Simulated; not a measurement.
**V_F (site 2) in CsCaF3 (Pm-3m), charge +1**

Wanted: the geometry of V_F (site 2) at charge +1 in CsCaF3 (Pm-3m), and the states that it brings. We take a cell of 60 host atoms with 1 F taken out.

Method: plane-wave PAW DFT, PBEsol; relaxation and single points of a defect supercell at fixed charge in a uniform background.

## 1. Set-up

The cell holds 59 atoms: 12 Cs, 12 Ca and 35 F. Cell: a = 10.048 Å, b = 12.710 Å, c = 8.987 Å, α = 90.0°, β = 90.0°, γ = 108.4°. It derives from CsCaF3 (space group Pm-3m). Nearest the centre at fractional (0.667, 0.417, 0.500): Ca6 at 2.25 Å, Ca21 at 2.25 Å, F9 at 3.18 Å, F24 at 3.18 Å, Cs45 at 3.18 Å, Cs18 at 3.18 Å, F11 at 3.18 Å, F26 at 3.18 Å. The cell carries charge +1.

Known beforehand: the electronic dielectric constant, 2.41, and the static one, 9.75, from a response run on this crystal (DFPT, PBEsol) at that run's own cell.

The cell's shortest repeat is 9.0 Å.

## 2. Relaxing the atoms, PBEsol

Each atom starts 0.05 Å or so off its site in a random direction: a symmetric start keeps its symmetry, and would miss off-centre moves and Jahn–Teller distortions. Forces are taken at one point at (¼, ¼, ¼). The cell holds 1 electron fewer than the neutral one, with a uniform background that keeps it neutral on the whole.

qp1.relax/input.yaml reads:

```yaml
crystal:
  lattice:
    - [8.98746522, 4.49373261, 0.0]
    - [-8.98746522, 8.98746522, 0.0]
    - [0.0, 0.0, 8.98746522]
  atoms:
    - { symbol: Cs, position: [0.0, 0.0, 0.0] }
    - { symbol: Cs, position: [0.33333333, 0.33333333, 0.0] }
    - { symbol: Cs, position: [0.66666667, 0.16666667, 0.0] }
    - { symbol: Ca, position: [0.0, 0.25, 0.25] }
    - { symbol: Ca, position: [0.33333333, 0.08333333, 0.25] }
    - { symbol: Ca, position: [0.66666667, 0.41666667, 0.25] }
    - { symbol: F, position: [0.16666667, 0.16666667, 0.25] }
    - { symbol: F, position: [0.5, 0.0, 0.25] }
    - { symbol: F, position: [0.83333333, 0.33333333, 0.25] }
    - { symbol: F, position: [0.16666667, 0.41666667, 0.25] }
    - { symbol: F, position: [0.5, 0.25, 0.25] }
    - { symbol: F, position: [0.83333333, 0.08333333, 0.25] }
    - { symbol: F, position: [0.0, 0.25, 0.0] }
    - { symbol: F, position: [0.33333333, 0.08333333, 0.0] }
    - { symbol: F, position: [0.66666667, 0.41666667, 0.0] }
    - { symbol: Cs, position: [0.0, 0.0, 0.5] }
    - { symbol: Cs, position: [0.33333333, 0.33333333, 0.5] }
    - { symbol: Cs, position: [0.66666667, 0.16666667, 0.5] }
    - { symbol: Ca, position: [0.0, 0.25, 0.75] }
    - { symbol: Ca, position: [0.33333333, 0.08333333, 0.75] }
    - { symbol: Ca, position: [0.66666667, 0.41666667, 0.75] }
    - { symbol: F, position: [0.16666667, 0.16666667, 0.75] }
    - { symbol: F, position: [0.5, 0.0, 0.75] }
    - { symbol: F, position: [0.83333333, 0.33333333, 0.75] }
    - { symbol: F, position: [0.16666667, 0.41666667, 0.75] }
    - { symbol: F, position: [0.5, 0.25, 0.75] }
    - { symbol: F, position: [0.83333333, 0.08333333, 0.75] }
    - { symbol: F, position: [0.0, 0.25, 0.5] }
    - { symbol: F, position: [0.33333333, 0.08333333, 0.5] }
    - { symbol: Cs, position: [0.0, 0.5, 0.0] }
    - { symbol: Cs, position: [0.33333333, 0.83333333, 0.0] }
    - { symbol: Cs, position: [0.66666667, 0.66666667, 0.0] }
    - { symbol: Ca, position: [0.0, 0.75, 0.25] }
    - { symbol: Ca, position: [0.33333333, 0.58333333, 0.25] }
    - { symbol: Ca, position: [0.66666667, 0.91666667, 0.25] }
    - { symbol: F, position: [0.16666667, 0.66666667, 0.25] }
    - { symbol: F, position: [0.5, 0.5, 0.25] }
    - { symbol: F, position: [0.83333333, 0.83333333, 0.25] }
    - { symbol: F, position: [0.16666667, 0.91666667, 0.25] }
    - { symbol: F, position: [0.5, 0.75, 0.25] }
    - { symbol: F, position: [0.83333333, 0.58333333, 0.25] }
    - { symbol: F, position: [0.0, 0.75, 0.0] }
    - { symbol: F, position: [0.33333333, 0.58333333, 0.0] }
    - { symbol: F, position: [0.66666667, 0.91666667, 0.0] }
    - { symbol: Cs, position: [0.0, 0.5, 0.5] }
    - { symbol: Cs, position: [0.33333333, 0.83333333, 0.5] }
    - { symbol: Cs, position: [0.66666667, 0.66666667, 0.5] }
    - { symbol: Ca, position: [0.0, 0.75, 0.75] }
    - { symbol: Ca, position: [0.33333333, 0.58333333, 0.75] }
    - { symbol: Ca, position: [0.66666667, 0.91666667, 0.75] }
    - { symbol: F, position: [0.16666667, 0.66666667, 0.75] }
    - { symbol: F, position: [0.5, 0.5, 0.75] }
    - { symbol: F, position: [0.83333333, 0.83333333, 0.75] }
    - { symbol: F, position: [0.16666667, 0.91666667, 0.75] }
    - { symbol: F, position: [0.5, 0.75, 0.75] }
    - { symbol: F, position: [0.83333333, 0.58333333, 0.75] }
    - { symbol: F, position: [0.0, 0.75, 0.5] }
    - { symbol: F, position: [0.33333333, 0.58333333, 0.5] }
    - { symbol: F, position: [0.66666667, 0.91666667, 0.5] }
  host:
    repeats: [1, 2, 2]
    atoms:
      - { symbol: Cs, position: [0.0, 0.0, 0.0] }
      - { symbol: Cs, position: [0.33333333, 0.66666667, 0.0] }
      # ... 13 more atoms of the perfect host
total_charge: 1
basis:
  ecutwfc: 420
  xc_grid: 2
hamiltonian:
  xc: pbesol
kpoints:
  mp_grid: { grid: [1, 1, 1], shift: [0.25, 0.25, 0.25] }
scf:
  occupations: { method: fixed }
  max_iter: 80
output:
  forces: true
  charged_corrections:
    epsilon: 2.41
    static_epsilon: 9.75
    defect_position: [0.666667, 0.416667, 0.5]
relax:
  f_tol: 0.02
  max_steps: 80
  random_displacement: { amplitude: 0.05, seed: 1587 }
checkpoint:
  write: "../qp1.relax.run"
  compress: false
  write_wavefunctions: true
  write_every: 100000
```

The run is started by

```
$ dft run input.yaml --threads 4 --pin off --max-ram 7536MiB --backend cpu --events-out ev --progress --plain --runs-dir out
```

Numbers of over 12 decimals in the logs are rounded to 6 here.

The log of the run:

```text
[... repeated set-up lines and file paths are left out, and long positions are rounded to six places ...]
Engine: dft, aarch64-unknown-linux-gnu
Pseudopotentials: kind: paw
Pseudopotential: Cs, paw, valence charge 9, recommended cutoff 420 eV (normal), Cs.paw
Pseudopotential: Ca, paw, valence charge 10, recommended cutoff 420 eV (normal), Ca.paw
Pseudopotential: F, paw, valence charge 7, recommended cutoff 420 eV (normal), F.paw
Functional definition: PBEsol
  exchange = pbesol_x
  correlation = pbesol_c
Crystal: 59 atoms, lattice volume = 1088.937 Å³
Basis set: ecut = 420 eV, 21293 PW (Γ), exchange–correlation on 144×180×128 points (8 copies of the dense FFT grid, shifted against one another)
Bands: 295, of which v1, the nominal top of the filled ones, is band 236 counted from 1 (235 counted from 0)
Symmetry: 1 space group operations
k-points: 1
Non-local potential: Cs, projectors of the file, l = 0: 3, l = 1: 2, l = 2: 2, l = 3: 2
Non-local potential: Ca, projectors of the file, l = 0: 3, l = 1: 2, l = 2: 2
Non-local potential: F, projectors of the file, l = 0: 2, l = 1: 2, l = 2: 1
PAW form: soft (Blöchl's): semilocal exchange-correlation on the pseudo side does not see the compensation charge
PAW frozen core: Cs, regenerated for the run's functional, and the local potential with it (the file was generated under x = pbe(κ = 0.804, μ = 0.219515), c = pbe(β = 0.066725))
PAW frozen core: Ca, regenerated for the run's functional, and the local potential with it (the file was generated under x = pbe(κ = 0.804, μ = 0.219515), c = pbe(β = 0.066725))
PAW frozen core: F, regenerated for the run's functional, and the local potential with it (the file was generated under x = pbe(κ = 0.804, μ = 0.219515), c = pbe(β = 0.066725))
PAW one-centre angular grid: Cs, 194 points (default); XC on 64 Gauss nodes
PAW one-centre angular grid: Ca, 110 points (default); XC on 64 Gauss nodes
PAW one-centre angular grid: F, 110 points (default); XC on 64 Gauss nodes
Initial density: superposition of atomic densities (neutral atoms scaled as one to the charged cell's electrons: chi_scale 0, normalization atom), corrected by the library's trained network
Initial wavefunctions: pseudopotential atomic-orbital guess
Functional: x = pbesol(κ = 0.804, μ = 0.123457), c = pbesol(β = 0.046)
SCF iter   1: F=—  HF=-116681.803213 eV  |F-HF|=—  |Δ(HF+E_count)|=         —  Δρ=6.32e-3  dr2=7.78e-1  ethr=1.77e-3  ⟨swp⟩=8.0  Hψ=875  notcnv=0  defer=56
preconditioner: auto → Resta (q_TF=auto, 2.373 Å⁻¹)  ε∞=3.0  [insulator: Δε(μ)=4.934 eV  Ē_g=16.927 eV  n_scr=240 (ndim 8)  ℏωp=23.8 eV  f_vac=0.023  ε∞_Penn≈3.0]
SCF iter   2: F=—  HF=-116681.642339 eV  |F-HF|=—  |Δ(HF+E_count)|=   1.61e-1  Δρ=2.26e-3  dr2=2.41e-1  ethr=1.65e-4  ⟨swp⟩=3.0  Hψ=425  notcnv=0  defer=57
SCF iter   3: F=—  HF=-116681.605491 eV  |F-HF|=—  |Δ(HF+E_count)|=   3.68e-2  Δρ=2.05e-3  dr2=7.35e-2  ethr=5.10e-5  ⟨swp⟩=4.0  Hψ=435  notcnv=0  defer=57
SCF iter   4: F=—  HF=-116681.607601 eV  |F-HF|=—  |Δ(HF+E_count)|=   2.11e-3  Δρ=4.85e-4  dr2=3.55e-3  ethr=1.56e-5  ⟨swp⟩=4.0  Hψ=557  notcnv=0  defer=57
SCF iter   5: F=—  HF=-116681.613099 eV  |F-HF|=—  |Δ(HF+E_count)|=   5.50e-3  Δρ=1.25e-4  dr2=1.90e-4  ethr=7.53e-7  ⟨swp⟩=4.0  Hψ=483  notcnv=0  defer=57
SCF iter   6: F=—  HF=-116681.613652 eV  |F-HF|=—  |Δ(HF+E_count)|=   5.53e-4  Δρ=9.72e-5  dr2=6.77e-5  ethr=4.02e-8  ⟨swp⟩=3.0  Hψ=534  notcnv=0  defer=57
SCF iter   7: F=-116681.613671 eV  HF=-116681.613669 eV  |F-HF|=2.22e-6  |Δ(HF+E_count)|=   1.69e-5  Δρ=3.05e-5  dr2=7.84e-6  ethr=2.12e-9  ⟨swp⟩=3.0  Hψ=998  notcnv=0
SCF 1 converged in 7 iterations: F = -116681.613671 eV  dr2 = 7.84e-6
  greatest PAW one-centre occupation: 0.996 electrons in one spin orbital (limit 2), on the Ca atom at site 33 (counted from 0), in its partial waves of l = 0
relax step   1: F+E_penalty+E_count = -116681.61367120 eV  Δ(F+E_penalty+E_count) = +0.000e0 eV  max|allowed force component| = 1.803e0 eV/Å  Δτ_max = 0.0000 Å  (7 SCF iters, dr2 threshold 1.00e-5 eV, accepted)
[... the SCF cycles and remarks between the steps are left out from here to the last step ...]
relax step   2: F+E_penalty+E_count = -116682.50492216 eV  Δ(F+E_penalty+E_count) = -8.913e-1 eV  max|allowed force component| = 3.536e-1 eV/Å  Δτ_max = 0.1988 Å  (7 SCF iters, dr2 threshold 1.00e-4 eV, accepted)
relax step   3: F+E_penalty+E_count = -116682.67650896 eV  Δ(F+E_penalty+E_count) = -1.716e-1 eV  max|allowed force component| = 1.400e-1 eV/Å  Δτ_max = 0.1408 Å  (7 SCF iters, dr2 threshold 7.82e-6 eV, accepted)
relax step   4: F+E_penalty+E_count = -116682.68324811 eV  Δ(F+E_penalty+E_count) = -6.739e-3 eV  max|allowed force component| = 2.783e-2 eV/Å  Δτ_max = 0.0193 Å  (6 SCF iters, dr2 threshold 1.23e-6 eV, accepted)
SCF iter   1: F=—  HF=-116682.688421 eV  |F-HF|=—  |Δ(HF+E_count)|=         —  Δρ=1.25e-3  dr2=8.95e-3  ethr=3.38e-5  ⟨swp⟩=5.0  Hψ=547  notcnv=0  defer=57
SCF iter   2: F=—  HF=-116682.685687 eV  |F-HF|=—  |Δ(HF+E_count)|=   2.73e-3  Δρ=5.64e-4  dr2=1.67e-3  ethr=1.90e-6  ⟨swp⟩=2.0  Hψ=388  notcnv=0  defer=57
SCF iter   3: F=—  HF=-116682.685243 eV  |F-HF|=—  |Δ(HF+E_count)|=   4.44e-4  Δρ=9.49e-5  dr2=3.77e-5  ethr=3.54e-7  ⟨swp⟩=2.0  Hψ=460  notcnv=0  defer=57
SCF iter   4: F=—  HF=-116682.685321 eV  |F-HF|=—  |Δ(HF+E_count)|=   7.80e-5  Δρ=4.93e-5  dr2=1.41e-5  ethr=7.98e-9  ⟨swp⟩=3.0  Hψ=480  notcnv=0  defer=56
SCF iter   5: F=—  HF=-116682.685320 eV  |F-HF|=—  |Δ(HF+E_count)|=   1.11e-6  Δρ=1.79e-5  dr2=2.07e-6  ethr=2.99e-9  ⟨swp⟩=2.0  Hψ=466  notcnv=0  defer=56
SCF iter   6: F=—  HF=-116682.685320 eV  |F-HF|=—  |Δ(HF+E_count)|=   1.44e-7  Δρ=5.02e-6  dr2=2.17e-7  ethr=4.39e-10  ⟨swp⟩=2.0  Hψ=467  notcnv=0  defer=56
SCF iter   7: F=-116682.685320 eV  HF=-116682.685320 eV  |F-HF|=2.62e-8  |Δ(HF+E_count)|=   5.31e-8  Δρ=2.32e-6  dr2=3.62e-8  ethr=2.12e-11  ⟨swp⟩=4.0  Hψ=845  notcnv=0
SCF 5 converged in 7 iterations: F = -116682.685320 eV  dr2 = 3.62e-8
relax step   5: F+E_penalty+E_count = -116682.68531990 eV  Δ(F+E_penalty+E_count) = -2.072e-3 eV  max|allowed force component| = 3.656e-3 eV/Å  Δτ_max = 0.0204 Å  (7 SCF iters, accepted)
NSCF: frozen V_eff on 1 k-points
the band table was solved once a step of the walk had ended and its energy, with any forces and stress, was formed, with the checks that follow a solve (1375 applications of the Hamiltonian). They found nothing against the state; [...]
SCF converged after 7 iterations
Free energy (F): -116682.685320 eV
Harris-Foulkes:  -116682.685320 eV  (|F-HF|=2.62e-8)
Internal energy: -116682.685320 eV  (E = F + TS)
E sigma→0 (E₀):  -116682.685320 eV
Fermi energy:    2.702076 eV
--- Per-component energies (eV) ---
  E_band       = -2958.017903
  E_kinetic    = 12289.543396
  E_local      = -34135.526407  (includes V_loc(G=0)·N_el)
  E_nonlocal   = 3727.876648
  E_hartree    = 12821.568395
  E_xc         = -6483.225356
  E_vxc        = -7144.902973  (∫ρ·V_xc dr)
  E_paw        = -76618.462261  (= ΣΔE_a)
  E_vpaw       = -3338.201023  (= ΣTr[D̂ρ^β])
  E_aug_tail   = 0.071147  (compensation charges beyond the density's cutoff)
  E_ewald      = -28289.171826
  E_core_change = 4.640945  (= ΣΔE_core)
  E_smearing   = -0.000000  (= −TS)
  E_closure    = -0.000000  (closes the sum)
  E_deformation_potential = 14.533096  (in the stress; not in F)
  Σ components = -116682.685320   (vs F -116682.685320, Δ=0.00e0)
--- Forces (eV/Å), atoms counted from 1 ---
  atom   1  Cs    -0.00143496     0.00123262    -0.00012622
  atom   2  Cs    -0.00053529    -0.00185159    -0.00004817
  [... 3 atoms left out ...]
  atom   6  Ca     0.00025804    -0.00073761    -0.00017064
  [... 2 atoms left out ...]
  atom   9  F     -0.00050710    -0.00027874    -0.00029375
  [... 1 atom left out ...]
  atom  11  F     -0.00065454     0.00135769     0.00105170
  [... 9 atoms left out ...]
  atom  21  Ca     0.00028393     0.00011645    -0.00039499
  [... 2 atoms left out ...]
  atom  24  F     -0.00072017    -0.00035115     0.00071257
  [... 1 atom left out ...]
  atom  26  F     -0.00051761     0.00107745    -0.00153214
  [... 14 atoms left out ...]
  atom  41  F     -0.00092381    -0.00151863     0.00115066
  [... 3 atoms left out ...]
  atom  45  Cs     0.00306551    -0.00153376    -0.00003609
  [... 1 atom left out ...]
  atom  47  Cs     0.00126826     0.00040885     0.00015449
  [... 8 atoms left out ...]
  atom  56  F     -0.00063625    -0.00091534    -0.00192999
  [... 3 atoms left out ...]
  max |Σ_I F_I| component: 1.54e-5 eV/Å
--- Charged-cell corrections in eV (Makov–Payne, q = +1.000 e, ε = 9.750) ---
  F (periodic)     = -116682.685320  (uncorrected; the corrections below are reported, never added to it)
  E_corr1          = +0.199289  (monopole, q²α_M/2εL)
  F Makov-Payne    = -116682.486031  (F + E_corr1; no measured alignment; for a localised charge, not one spread in a band: unchecked)
  no potential alignment in this run, which stands beside a crystal: run the host's input off dft write-host-input, and read the two finished runs by dft place-levels (neither reads a slab, a wire or a sheet, whose cell leaves a vacuum)
--- Band table (eV) ---
  k-point 0: bands = ["-33.1973", "-33.1919", "-32.6729", "-32.6709", [... 287 left out ...] "12.4089", "12.4365", "12.4475", "12.5161"]
--- Relaxed structure (5 steps of the walk, 5 accepted, 0 SCFs on fresh bases) ---
  F+E_penalty+E_count = -116682.68531990 eV   max|allowed force component| = 3.656e-3 eV/Å
  atoms:
    - { symbol: Cs, position: [8.994059123693849e-5, 0.000128, 0.000316] }
    - { symbol: Cs, position: [0.322199, 0.330501, 0.000290] }
    [... 3 atoms left out ...]
    - { symbol: Ca, position: [0.666425, 0.417237, 0.237427] }
    [... 2 atoms left out ...]
    - { symbol: F, position: [0.828441, 0.336225, 0.270324] }
    [... 1 atom left out ...]
    - { symbol: F, position: [0.503136, 0.254655, 0.268222] }
    [... 9 atoms left out ...]
    - { symbol: Ca, position: [0.666393, 0.417230, 0.763238] }
    [... 2 atoms left out ...]
    - { symbol: F, position: [0.828418, 0.336237, 0.730201] }
    [... 1 atom left out ...]
    - { symbol: F, position: [0.503121, 0.254654, 0.732443] }
    [... 14 atoms left out ...]
    - { symbol: F, position: [0.829754, 0.579787, 0.268222] }
    [... 3 atoms left out ...]
    - { symbol: Cs, position: [0.014070, 0.505335, 0.500312] }
    [... 1 atom left out ...]
    - { symbol: Cs, position: [0.668063, 0.678127, 0.500317] }
    [... 8 atoms left out ...]
    - { symbol: F, position: [0.829706, 0.579792, 0.732546] }
    [... 3 atoms left out ...]
```

The job ended after 65 s (4 threads of Arm Neoverse V2, shared host; peak memory 2 GiB; 4.2 min of CPU time).

The steps of the relaxation:

```csv
step,energy less that of the first step (eV),largest force component (eV/Å)
1,0.0000,1.8027
2,-0.8913,0.3536
3,-1.0628,0.1400
4,-1.0696,0.0278
5,-1.0716,0.0037
```

The atoms that moved most (Å, from the sites as typed, ahead of the random displacement, the mean shift of all atoms taken out):

```csv
atom,dx,dy,dz,length
F24,-0.063,0.000,-0.181,0.191
F9,-0.062,0.000,0.180,0.190
F37,0.063,0.001,0.179,0.190
F52,0.062,0.000,-0.179,0.189
F11,-0.006,0.052,0.161,0.169
F41,0.007,-0.052,0.161,0.169
F26,-0.006,0.052,-0.161,0.169
F56,0.007,-0.052,-0.160,0.168
```

The largest force component ends at 0.0037 eV/Å, within the tolerance of 0.02 eV/Å. The energy fell by 1.07 eV, counted from the randomly displaced start.

The atoms nearest to the centre after the run:

```csv
atom,distance (Å)
Ca6,2.360
Ca21,2.366
F9,3.000
F24,3.003
F37,3.011
F52,3.015
F11,3.023
F26,3.027
F41,3.029
F56,3.034
```

(Continued in part 2 of 2.)

[Logs are printed without paths, hosts, clocks, repeated set-up lines and the standing remarks that a program may print on its own settings, such as how far it seeks lower states.]

[Hosts, paths, dates, database ids (printed as entryN), source tags and the programs' standing remarks are cut or masked in the printed files.]

[A defect's name tells the site on which it was built; relaxed atoms can leave that site.]

[For some hosts the program warned that the k-mesh of the response run may be too coarse for force constants and the static dielectric constant; such warnings are not shown here.]
